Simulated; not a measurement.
**Charge state 0 of Li_i (6-fold void) in LiLaO2 (P2_1/c)**

One charge state (0) of a self-interstitial in LiLaO2 (P2_1/c), run in a cell of 64 host atoms with 1 Li put in.

Calculated with an electronic-structure code; plane-wave PAW DFT, PBEsol; relaxation and single points of a defect supercell.

### Step 1. Starting point

The cell holds 65 atoms: 17 Li, 16 La and 32 O. Cell: a = 10.981 Å, b = 9.563 Å, c = 10.981 Å, α = 111.2°, β = 111.8°, γ = 111.1°. It derives from LiLaO2 (space group P2_1/c). Nearest the centre at fractional (0.441, 0.634, 0.553): Li65 at 0.00 Å, La17 at 2.03 Å, O61 at 2.05 Å, La30 at 2.05 Å, O52 at 2.07 Å, Li12 at 2.08 Å, O46 at 2.11 Å, Li1 at 2.44 Å.

The host's dielectric constants go in as inputs: (4.50, 4.58, 4.51) for the electrons alone, principal values (19.87, 20.07, 24.42) with the ions, from a response run on this crystal (DFPT, PBEsol) at that run's own cell.

The cell's shortest repeat is 9.6 Å.

The run is spin-polarised, with the moment locked to 1 μB.

### Step 2. Geometry, PBEsol

Each atom starts 0.05 Å or so off its site in a random direction. Forces are taken at one point at (¼, ¼, ¼). The electron count is odd, so at least one spin is unpaired; this run locks the moment at 1 μB.

Contents of q0_M1.relax/input.yaml:

```yaml
crystal:
  lattice:
    - [-7.10172383, 6.15869257, 5.67639954]
    - [4.55785073, -6.15869257, 5.72242795]
    - [7.10172383, 6.15869257, -5.67639954]
  atoms:
    - { symbol: Li, position: [0.33570452, 0.3238903, 0.34722589] }
    - { symbol: Li, position: [0.33570452, 0.8238903, 0.84722589] }
    - { symbol: Li, position: [0.83570452, 0.3238903, 0.84722589] }
    - { symbol: Li, position: [0.83570452, 0.8238903, 0.34722589] }
    - { symbol: Li, position: [0.02333559, 0.4261097, 0.26181421] }
    - { symbol: Li, position: [0.02333559, 0.9261097, 0.76181421] }
    - { symbol: Li, position: [0.52333559, 0.4261097, 0.76181421] }
    - { symbol: Li, position: [0.52333559, 0.9261097, 0.26181421] }
    - { symbol: Li, position: [0.16429548, 0.1761097, 0.65277411] }
    - { symbol: Li, position: [0.16429548, 0.6761097, 0.15277411] }
    - { symbol: Li, position: [0.66429548, 0.1761097, 0.15277411] }
    - { symbol: Li, position: [0.66429548, 0.6761097, 0.65277411] }
    - { symbol: Li, position: [0.47666441, 0.0738903, 0.73818579] }
    - { symbol: Li, position: [0.47666441, 0.5738903, 0.23818579] }
    - { symbol: Li, position: [0.97666441, 0.0738903, 0.23818579] }
    - { symbol: Li, position: [0.97666441, 0.5738903, 0.73818579] }
    - { symbol: La, position: [0.31346854, 0.49787746, 0.61403179] }
    - { symbol: La, position: [0.31346854, 0.99787746, 0.11403179] }
    - { symbol: La, position: [0.81346854, 0.49787746, 0.11403179] }
    - { symbol: La, position: [0.81346854, 0.99787746, 0.61403179] }
    - { symbol: La, position: [0.11615433, 0.25212254, 0.06559107] }
    - { symbol: La, position: [0.11615433, 0.75212254, 0.56559107] }
    - { symbol: La, position: [0.61615433, 0.25212254, 0.56559107] }
    - { symbol: La, position: [0.61615433, 0.75212254, 0.06559107] }
    - { symbol: La, position: [0.18653146, 0.00212254, 0.38596821] }
    - { symbol: La, position: [0.18653146, 0.50212254, 0.88596821] }
    - { symbol: La, position: [0.68653146, 0.00212254, 0.88596821] }
    - { symbol: La, position: [0.68653146, 0.50212254, 0.38596821] }
    - { symbol: La, position: [0.38384567, 0.24787746, 0.93440893] }
    - { symbol: La, position: [0.38384567, 0.74787746, 0.43440893] }
    - { symbol: La, position: [0.88384567, 0.24787746, 0.43440893] }
    - { symbol: La, position: [0.88384567, 0.74787746, 0.93440893] }
    - { symbol: O, position: [0.12729314, 0.05250471, 0.16469353] }
    - { symbol: O, position: [0.12729314, 0.55250471, 0.66469353] }
    - { symbol: O, position: [0.62729314, 0.05250471, 0.66469353] }
    - { symbol: O, position: [0.62729314, 0.55250471, 0.16469353] }
    - { symbol: O, position: [0.11218881, 0.19749529, 0.82478842] }
    - { symbol: O, position: [0.11218881, 0.69749529, 0.32478842] }
    - { symbol: O, position: [0.61218881, 0.19749529, 0.32478842] }
    - { symbol: O, position: [0.61218881, 0.69749529, 0.82478842] }
    - { symbol: O, position: [0.37270686, 0.44749529, 0.83530647] }
    - { symbol: O, position: [0.37270686, 0.94749529, 0.33530647] }
    - { symbol: O, position: [0.87270686, 0.44749529, 0.33530647] }
    - { symbol: O, position: [0.87270686, 0.94749529, 0.83530647] }
    - { symbol: O, position: [0.38781119, 0.30250471, 0.17521158] }
    - { symbol: O, position: [0.38781119, 0.80250471, 0.67521158] }
    - { symbol: O, position: [0.88781119, 0.30250471, 0.67521158] }
    - { symbol: O, position: [0.88781119, 0.80250471, 0.17521158] }
    - { symbol: O, position: [0.08328271, 0.18499896, 0.47130777] }
    - { symbol: O, position: [0.08328271, 0.68499896, 0.97130777] }
    - { symbol: O, position: [0.58328271, 0.18499896, 0.97130777] }
    - { symbol: O, position: [0.58328271, 0.68499896, 0.47130777] }
    - { symbol: O, position: [0.28630881, 0.06500104, 0.64828375] }
    - { symbol: O, position: [0.28630881, 0.56500104, 0.14828375] }
    - { symbol: O, position: [0.78630881, 0.06500104, 0.14828375] }
    - { symbol: O, position: [0.78630881, 0.56500104, 0.64828375] }
    - { symbol: O, position: [0.41671729, 0.31500104, 0.52869223] }
    - { symbol: O, position: [0.41671729, 0.81500104, 0.02869223] }
    - { symbol: O, position: [0.91671729, 0.31500104, 0.02869223] }
    - { symbol: O, position: [0.91671729, 0.81500104, 0.52869223] }
    - { symbol: O, position: [0.21369119, 0.43499896, 0.35171625] }
    - { symbol: O, position: [0.21369119, 0.93499896, 0.85171625] }
    - { symbol: O, position: [0.71369119, 0.43499896, 0.85171625] }
    - { symbol: O, position: [0.71369119, 0.93499896, 0.35171625] }
  supercell: [1, 1, 1]
  defects:
    - { interstitial: { symbol: Li, position: [0.441262, 0.633824, 0.55312] } }
basis:
  ecutwfc: 420
  xc_grid: 2
hamiltonian:
  xc: pbesol
kpoints:
  mp_grid: { grid: [1, 1, 1], shift: [0.25, 0.25, 0.25] }
magnetization:
  spin_polarized: true
  initial_magnetization: 1
  spin_locking: { lock_magnetization: hard }
scf:
  occupations: { method: fixed }
  max_iter: 100
output:
  forces: true
  charged_corrections:
    epsilon: [4.5, 4.58, 4.51]
    static_epsilon: [[20.94, 0.0, 1.74], [0.0, 19.87, 0.0], [1.74, 0.0, 23.55]]
relax:
  f_tol: 0.02
  max_steps: 80
  random_displacement: { amplitude: 0.05, seed: 1797 }
checkpoint:
  write: "../q0_M1.relax.run"
  compress: false
  write_wavefunctions: true
  write_every: 100000
```

Run with:

```console
> dft run input.yaml --threads 4 --pin off --max-ram 7536MiB --backend cpu --events-out ev --progress --plain --runs-dir out
```

Numbers of over 12 decimals in the logs are rounded to 6 here.

Output:

```text
[... repeated set-up lines and file paths are left out, and long positions are rounded to six places ...]
Engine: dft, aarch64-unknown-linux-gnu
Pseudopotentials: kind: paw
Pseudopotential: Li, paw, valence charge 3, recommended cutoff 420 eV (normal), Li.paw
Pseudopotential: La, paw, valence charge 11, recommended cutoff 420 eV (normal), La.paw
Pseudopotential: O, paw, valence charge 6, recommended cutoff 420 eV (normal), O.paw
Functional definition: PBEsol
  exchange = pbesol_x
  correlation = pbesol_c
Crystal: 65 atoms, lattice volume = 819.245 Å³
Basis set: ecut = 420 eV, 16015 PW (Γ), exchange–correlation on 150×128×150 points (8 copies of the dense FFT grid, shifted against one another)
Bands: 275, of which v1, the nominal top of the filled ones, is band 210 counted from 1 (209 counted from 0)
Symmetry: 1 space group operations
k-points: 1
Non-local potential: Li, projectors of the file, l = 0: 3, l = 1: 2, l = 2: 1
Non-local potential: La, projectors of the file, l = 0: 3, l = 1: 2, l = 2: 2, l = 3: 3
Non-local potential: O, projectors of the file, l = 0: 2, l = 1: 2, l = 2: 1
PAW form: soft (Blöchl's): semilocal exchange-correlation on the pseudo side does not see the compensation charge
PAW frozen core: La, regenerated for the run's functional, and the local potential with it (the file was generated under x = pbe(κ = 0.804, μ = 0.219515), c = pbe(β = 0.066725))
PAW frozen core: O, regenerated for the run's functional, and the local potential with it (the file was generated under x = pbe(κ = 0.804, μ = 0.219515), c = pbe(β = 0.066725))
PAW one-centre angular grid: Li, 110 points (default); XC on 64 Gauss nodes
PAW one-centre angular grid: La, 590 points (default); XC on 64 Gauss nodes
PAW one-centre angular grid: O, 110 points (default); XC on 64 Gauss nodes
Initial density: superposition of atomic densities (chi_scale 0.1, normalization cell, long waves kept (reshape's long-wave potential 0.10 eV rms))
Starting moments: Σ|m| = 1 μB on 65 of 65 sites
Initial wavefunctions: pseudopotential atomic-orbital guess
Functional: x = pbesol(κ = 0.804, μ = 0.123457), c = pbesol(β = 0.046)
SCF iter   1: F=—  HF=-120083.683073 eV  |F-HF|=—  |Δ(HF+E_count)|=         —  Δρ=4.00e-2 (↑4.00e-2 ↓3.55e-2)  dr2=5.74e1  dr2_m=2.93e-1  M=1.000 μB ∫|m|=1.061 μB  β_m=0.30  ethr=3.10e-3  ⟨swp⟩=5.0  Hψ=1648  notcnv=0  defer=121
preconditioner: auto → Resta (q_TF=auto, 2.440 Å⁻¹)  ε∞=6.0  [insulator: Δε(μ)=0.169 eV  Ē_g=10.918 eV  n_scr=202 (ndim 8)  ℏωp=24.4 eV  f_vac=0.000  ε∞_Penn≈6.0]
spin=Collinear: Resta preconditioning applied to the charge; magnetization (m = ρ↑ − ρ↓) channel mixes plain (no charge-response kernel on spin).
SCF iter   2: F=—  HF=-120075.278162 eV  |F-HF|=—  |Δ(HF+E_count)|=    8.40e0  Δρ=1.54e-2 (↑1.54e-2 ↓1.49e-2)  dr2=1.15e1  dr2_m=4.44e-2  M=1.000 μB ∫|m|=1.032 μB  β_m=0.36  ethr=3.10e-3  ⟨swp⟩=5.5  Hψ=988  notcnv=0  defer=126
SCF iter   3: F=—  HF=-120074.188171 eV  |F-HF|=—  |Δ(HF+E_count)|=    1.09e0  Δρ=9.59e-3 (↑9.59e-3 ↓9.54e-3)  dr2=4.81e0  dr2_m=1.44e-2  M=1.000 μB ∫|m|=1.028 μB  β_m=0.61  ethr=2.74e-3  ⟨swp⟩=4.5  Hψ=594  notcnv=0  defer=125
SCF iter   4: F=—  HF=-120073.707672 eV  |F-HF|=—  |Δ(HF+E_count)|=   4.80e-1  Δρ=4.65e-3 (↑4.65e-3 ↓4.01e-3)  dr2=5.97e-1  dr2_m=9.64e-3  M=1.000 μB ∫|m|=1.035 μB  β_m=0.57  ethr=1.15e-3  ⟨swp⟩=7.5  Hψ=1618  notcnv=0  defer=127
SCF iter   5: F=—  HF=-120073.635558 eV  |F-HF|=—  |Δ(HF+E_count)|=   7.21e-2  Δρ=1.61e-3 (↑1.61e-3 ↓1.33e-3)  dr2=1.03e-1  dr2_m=1.81e-3  M=1.000 μB ∫|m|=1.043 μB  β_m=0.74  ethr=1.42e-4  ⟨swp⟩=5.5  Hψ=727  notcnv=0  defer=126
SCF iter   6: F=—  HF=-120073.655707 eV  |F-HF|=—  |Δ(HF+E_count)|=   2.01e-2  Δρ=1.12e-3 (↑1.12e-3 ↓8.01e-4)  dr2=3.06e-2  dr2_m=1.06e-3  M=1.000 μB ∫|m|=1.055 μB  β_m=0.67  ethr=2.46e-5  ⟨swp⟩=10.0  Hψ=923  notcnv=0  defer=127
SCF iter   7: F=—  HF=-120073.652446 eV  |F-HF|=—  |Δ(HF+E_count)|=   3.26e-3  Δρ=3.49e-4 (↑3.49e-4 ↓2.95e-4)  dr2=3.53e-3  dr2_m=8.75e-5  M=1.000 μB ∫|m|=1.056 μB  β_m=0.78  ethr=7.31e-6  ⟨swp⟩=9.0  Hψ=880  notcnv=0  defer=127
SCF iter   8: F=—  HF=-120073.653226 eV  |F-HF|=—  |Δ(HF+E_count)|=   7.80e-4  Δρ=1.13e-4 (↑1.13e-4 ↓8.88e-5)  dr2=3.93e-4  dr2_m=7.57e-6  M=1.000 μB ∫|m|=1.057 μB  β_m=0.84  ethr=8.43e-7  ⟨swp⟩=4.5  Hψ=859  notcnv=0  defer=127
SCF iter   9: F=—  HF=-120073.653329 eV  |F-HF|=—  |Δ(HF+E_count)|=   1.03e-4  Δρ=6.14e-5 (↑6.14e-5 ↓5.83e-5)  dr2=1.11e-4  dr2_m=1.03e-6  M=1.000 μB ∫|m|=1.057 μB  β_m=0.81  ethr=9.38e-8  ⟨swp⟩=4.0  Hψ=839  notcnv=0  defer=127
SCF iter  10: F=—  HF=-120073.653325 eV  |F-HF|=—  |Δ(HF+E_count)|=   4.39e-6  Δρ=3.54e-5 (↑3.54e-5 ↓3.48e-5)  dr2=3.89e-5  dr2_m=8.03e-8  M=1.000 μB ∫|m|=1.057 μB  β_m=0.73  ethr=2.65e-8  ⟨swp⟩=2.5  Hψ=781  notcnv=0  defer=127
SCF iter  11: F=-120073.653320 eV  HF=-120073.653320 eV  |F-HF|=2.16e-7  |Δ(HF+E_count)|=   4.64e-6  Δρ=6.55e-6 (↑6.55e-6 ↓5.59e-6)  dr2=1.63e-6  dr2_m=3.04e-8  M=1.000 μB ∫|m|=1.057 μB  ethr=2.39e-9  ⟨swp⟩=4.0  Hψ=1823  notcnv=0
SCF 1 converged in 11 iterations: F = -120073.653320 eV  dr2 = 1.63e-6
  greatest PAW one-centre occupation: 1.001 electrons in one spin orbital (limit 2), on the Li atom at site 64 (counted from 0), in its partial waves of l = 0
relax step   1: F+E_penalty+E_count = -120073.65332037 eV  Δ(F+E_penalty+E_count) = +0.000e0 eV  max|allowed force component| = 5.815e0 eV/Å  Δτ_max = 0.0000 Å  (11 SCF iters, dr2 threshold 1.00e-5 eV, accepted)
[... the SCF cycles and remarks between the steps are left out from here to the last step ...]
relax step   2: F+E_penalty+E_count = -120075.70629343 eV  Δ(F+E_penalty+E_count) = -2.053e0 eV  max|allowed force component| = 1.892e0 eV/Å  Δτ_max = 0.1942 Å  (8 SCF iters, dr2 threshold 1.00e-4 eV, accepted)
relax step   3: F+E_penalty+E_count = -120076.45935410 eV  Δ(F+E_penalty+E_count) = -7.531e-1 eV  max|allowed force component| = 7.302e-1 eV/Å  Δτ_max = 0.1567 Å  (7 SCF iters, dr2 threshold 1.00e-4 eV, accepted)
relax step   4: F+E_penalty+E_count = -120076.89783256 eV  Δ(F+E_penalty+E_count) = -4.385e-1 eV  max|allowed force component| = 3.992e-1 eV/Å  Δτ_max = 0.2000 Å  (7 SCF iters, dr2 threshold 5.64e-5 eV, accepted)
relax step   5: F+E_penalty+E_count = -120077.08090234 eV  Δ(F+E_penalty+E_count) = -1.831e-1 eV  max|allowed force component| = 3.374e-1 eV/Å  Δτ_max = 0.2000 Å  (7 SCF iters, dr2 threshold 2.37e-5 eV, accepted)
relax step   6: F+E_penalty+E_count = -120077.22735778 eV  Δ(F+E_penalty+E_count) = -1.465e-1 eV  max|allowed force component| = 4.321e-1 eV/Å  Δτ_max = 0.1915 Å  (6 SCF iters, dr2 threshold 3.40e-5 eV, accepted)
[...]
relax step  14: F+E_penalty+E_count = -120078.27900286 eV  Δ(F+E_penalty+E_count) = -1.290e-1 eV  max|allowed force component| = 2.415e-1 eV/Å  Δτ_max = 0.2000 Å  (6 SCF iters, dr2 threshold 6.79e-5 eV, accepted)
relax step  15: F+E_penalty+E_count = -120078.27893581 eV  Δ(F+E_penalty+E_count) = +6.705e-5 eV  max|allowed force component| = 3.932e-1 eV/Å  Δτ_max = 0.1949 Å  (6 SCF iters, dr2 threshold 2.53e-5 eV, rejected (line search))
relax step  16: F+E_penalty+E_count = -120078.27900950 eV  Δ(F+E_penalty+E_count) = -6.645e-6 eV  max|allowed force component| = 2.401e-1 eV/Å  Δτ_max = 0.0000 Å  (9 SCF iters, accepted)
relax step  17: F+E_penalty+E_count = -120078.27892495 eV  Δ(F+E_penalty+E_count) = +8.456e-5 eV  max|allowed force component| = 3.924e-1 eV/Å  Δτ_max = 0.1949 Å  (6 SCF iters, dr2 threshold 2.50e-5 eV, rejected (line search))
relax step  18: F+E_penalty+E_count = -120078.31728534 eV  Δ(F+E_penalty+E_count) = -3.828e-2 eV  max|allowed force component| = 1.239e-1 eV/Å  Δτ_max = 0.0974 Å  (9 SCF iters, accepted)
relax step  19: F+E_penalty+E_count = -120078.32020835 eV  Δ(F+E_penalty+E_count) = -2.923e-3 eV  max|allowed force component| = 1.183e-1 eV/Å  Δτ_max = 0.0521 Å  (6 SCF iters, dr2 threshold 4.08e-6 eV, accepted)
relax step  20: F+E_penalty+E_count = -120078.32947889 eV  Δ(F+E_penalty+E_count) = -9.271e-3 eV  max|allowed force component| = 3.689e-2 eV/Å  Δτ_max = 0.0200 Å  (6 SCF iters, dr2 threshold 3.73e-6 eV, accepted)
relax step  21: F+E_penalty+E_count = -120078.33026254 eV  Δ(F+E_penalty+E_count) = -7.836e-4 eV  max|allowed force component| = 2.629e-2 eV/Å  Δτ_max = 0.0073 Å  (7 SCF iters, accepted)
relax step  22: F+E_penalty+E_count = -120078.32738121 eV  Δ(F+E_penalty+E_count) = +2.881e-3 eV  max|allowed force component| = 5.170e-2 eV/Å  Δτ_max = 0.0670 Å  (8 SCF iters, rejected (line search))
SCF iter   1: F=—  HF=-120078.331760 eV  |F-HF|=—  |Δ(HF+E_count)|=         —  Δρ=4.43e-4 (↑4.24e-4 ↓4.43e-4)  dr2=5.66e-3  dr2_m=2.29e-5  M=1.000 μB ∫|m|=1.067 μB  β_m=0.30  ethr=1.25e-5  ⟨swp⟩=5.0  Hψ=1100  notcnv=0  defer=127
SCF iter   2: F=—  HF=-120078.331328 eV  |F-HF|=—  |Δ(HF+E_count)|=   4.32e-4  Δρ=3.06e-4 (↑2.89e-4 ↓3.06e-4)  dr2=2.71e-3  dr2_m=1.12e-5  M=1.000 μB ∫|m|=1.067 μB  β_m=0.59  ethr=1.35e-6  ⟨swp⟩=1.0  Hψ=566  notcnv=0  defer=127
SCF iter   3: F=—  HF=-120078.331016 eV  |F-HF|=—  |Δ(HF+E_count)|=   3.11e-4  Δρ=1.05e-4 (↑1.02e-4 ↓1.05e-4)  dr2=4.04e-4  dr2_m=5.10e-7  M=1.000 μB ∫|m|=1.067 μB  β_m=0.57  ethr=6.46e-7  ⟨swp⟩=2.0  Hψ=841  notcnv=0  defer=127
SCF iter   4: F=—  HF=-120078.330939 eV  |F-HF|=—  |Δ(HF+E_count)|=   7.73e-5  Δρ=2.74e-5 (↑2.74e-5 ↓2.66e-5)  dr2=2.70e-5  dr2_m=1.12e-7  M=1.000 μB ∫|m|=1.067 μB  β_m=0.75  ethr=9.65e-8  ⟨swp⟩=2.0  Hψ=838  notcnv=0  defer=116
SCF iter   5: F=—  HF=-120078.330992 eV  |F-HF|=—  |Δ(HF+E_count)|=   5.28e-5  Δρ=1.09e-5 (↑1.08e-5 ↓1.09e-5)  dr2=3.47e-6  dr2_m=4.73e-9  M=1.000 μB ∫|m|=1.067 μB  β_m=0.75  ethr=6.44e-9  ⟨swp⟩=2.0  Hψ=841  notcnv=0  defer=116
SCF iter   6: F=—  HF=-120078.330992 eV  |F-HF|=—  |Δ(HF+E_count)|=   4.51e-7  Δρ=6.44e-6 (↑6.37e-6 ↓6.44e-6)  dr2=1.16e-6  dr2_m=9.99e-10  M=1.000 μB ∫|m|=1.067 μB  β_m=0.68  ethr=8.29e-10  ⟨swp⟩=2.0  Hψ=838  notcnv=0  defer=116
SCF iter   7: F=-120078.330992 eV  HF=-120078.330992 eV  |F-HF|=2.28e-8  |Δ(HF+E_count)|=   1.99e-8  Δρ=1.24e-6 (↑1.20e-6 ↓1.24e-6)  dr2=5.10e-8  dr2_m=2.27e-10  M=1.000 μB ∫|m|=1.067 μB  ethr=2.39e-11  ⟨swp⟩=3.0  Hψ=1817  notcnv=0
SCF 23 converged in 7 iterations: F = -120078.330992 eV  dr2 = 5.10e-8
relax step  23: F+E_penalty+E_count = -120078.33099212 eV  Δ(F+E_penalty+E_count) = -7.296e-4 eV  max|allowed force component| = 8.669e-3 eV/Å  Δτ_max = 0.0222 Å  (7 SCF iters, accepted)
NSCF: frozen V_eff on 1 k-points
the band table was solved once a step of the walk had ended and its energy, with any forces and stress, was formed, with the checks that follow a solve (2818 applications of the Hamiltonian). They found nothing against the state; [...]
SCF converged after 7 iterations
Stability checked in part: among states of this total moment the steps that led to this state did not find it unstable. No probe was made; neither looks for a lower state of another moment (fixed_total_moment; see scf.lower_state_search)
Magnetization: 1.0000 μB (210.0000 up, 209.0000 down)
Absolute magnetization: 1.0729 μB (∫|ρ↑−ρ↓|, with the PAW one-centre terms)
Spin contamination: 0.0019 ħ² per cell (⟨S²⟩ above its minimum at these occupations)
Per-site moments (μB) at R_I (Å): [(0.00014293, 0.774546), (0.000117358, 0.817652), (0.00066149, 0.787126), [... 62 left out ...]
Free energy (F): -120078.330992 eV
Harris-Foulkes:  -120078.330992 eV  (|F-HF|=2.28e-8)
Internal energy: -120078.330992 eV  (E = F + TS)
E sigma→0 (E₀):  -120078.330992 eV
Fermi energy:    12.313654 (↑ 12.313654, ↓ 8.609791) eV
--- Per-component energies (eV) ---
  E_band       = -1295.291857
  E_kinetic    = 9105.990258
  E_local      = -16107.786026  (includes V_loc(G=0)·N_el)
  E_nonlocal   = 2554.130785
  E_hartree    = 5595.843043
  E_xc         = -4774.677205
  E_vxc        = -5646.901564  (∫ρ·V_xc dr)
  E_paw        = -90476.955627  (= ΣΔE_a)
  E_vpaw       = -2392.486588  (= ΣTr[D̂ρ^β])
  E_aug_tail   = 0.077635  (compensation charges beyond the density's cutoff)
  E_ewald      = -25978.795218
  E_core_change = 3.841364  (= ΣΔE_core)
  E_smearing   = -0.000000  (= −TS)
  E_closure    = -0.000000  (closes the sum)
  Σ components = -120078.330992   (vs F -120078.330992, Δ=0.00e0)
--- Forces (eV/Å), atoms counted from 1 ---
  atom   1  Li    -0.00185033    -0.00106589    -0.00015018
  atom   2  Li     0.00064122    -0.00025127    -0.00016033
  [... 9 atoms left out ...]
  atom  12  Li     0.00168214    -0.00272668     0.00271810
  [... 4 atoms left out ...]
  atom  17  La     0.00014546     0.00183864     0.00200719
  [... 12 atoms left out ...]
  atom  30  La     0.00664279    -0.00224065     0.00142426
  [... 9 atoms left out ...]
  atom  40  O     -0.00264427     0.00171732     0.00007429
  [... 5 atoms left out ...]
  atom  46  O     -0.00070781    -0.00170598     0.00193178
  [... 5 atoms left out ...]
  atom  52  O     -0.00138033    -0.00000083     0.00191092
  [... 4 atoms left out ...]
  atom  57  O      0.00327004    -0.00299713     0.00000332
  [... 3 atoms left out ...]
  atom  61  O     -0.00087666     0.00125319    -0.00658709
  [... 3 atoms left out ...]
  atom  65  Li     0.00246352     0.00137564     0.00004619
  max |Σ_I F_I| component: 1.43e-4 eV/Å
--- Band table (eV) ---
  k-point 0 ↑: bands = ["-34.1324", "-33.9370", "-33.8784", "-33.8775", [... 267 left out ...] "14.1550", "14.1597", "14.1691", "14.1770"]
  k-point 0 ↓: bands = ["-34.1307", "-33.9354", "-33.8783", "-33.8769", [... 267 left out ...] "14.1630", "14.1689", "14.1797", "14.1872"]
--- Relaxed structure (23 steps of the walk, 20 accepted, 0 SCFs on fresh bases) ---
  F+E_penalty+E_count = -120078.33099212 eV   max|allowed force component| = 8.669e-3 eV/Å
  atoms:
    - { symbol: Li, position: [0.314125, 0.307487, 0.338888] }
    - { symbol: Li, position: [0.379316, 0.891688, 0.872303] }
    [... 9 atoms left out ...]
    - { symbol: Li, position: [0.796788, 0.753833, 0.648923] }
    [... 4 atoms left out ...]
    - { symbol: La, position: [0.301966, 0.501614, 0.615186] }
    [... 12 atoms left out ...]
    - { symbol: La, position: [0.380282, 0.749749, 0.435172] }
    [... 9 atoms left out ...]
    - { symbol: O, position: [0.606086, 0.691847, 0.817990] }
    [... 5 atoms left out ...]
    - { symbol: O, position: [0.380054, 0.802715, 0.674842] }
    [... 5 atoms left out ...]
    - { symbol: O, position: [0.585187, 0.680320, 0.484856] }
    [... 4 atoms left out ...]
    - { symbol: O, position: [0.413314, 0.322432, 0.528322] }
    [... 3 atoms left out ...]
    - { symbol: O, position: [0.208460, 0.434691, 0.350616] }
    [... 3 atoms left out ...]
    - { symbol: Li, position: [0.579521, 0.564987, 0.611310] }
```

Wall time 6.9 min (4 threads of Arm Neoverse V2, shared host); peak memory 2.6 GiB.

(Continued in part 2 of 2.)

[Logs are printed without paths, hosts, clocks, repeated set-up lines and the standing remarks that a program may print on its own settings, such as how far it seeks lower states.]

[Hosts, paths, dates, database ids (printed as entryN), source tags and the programs' standing remarks are cut or masked in the printed files.]

[A defect's name tells the site on which it was built; relaxed atoms can leave that site.]

[For some hosts the program warned that the k-mesh of the response run may be too coarse for force constants and the static dielectric constant; such warnings are not shown here.]
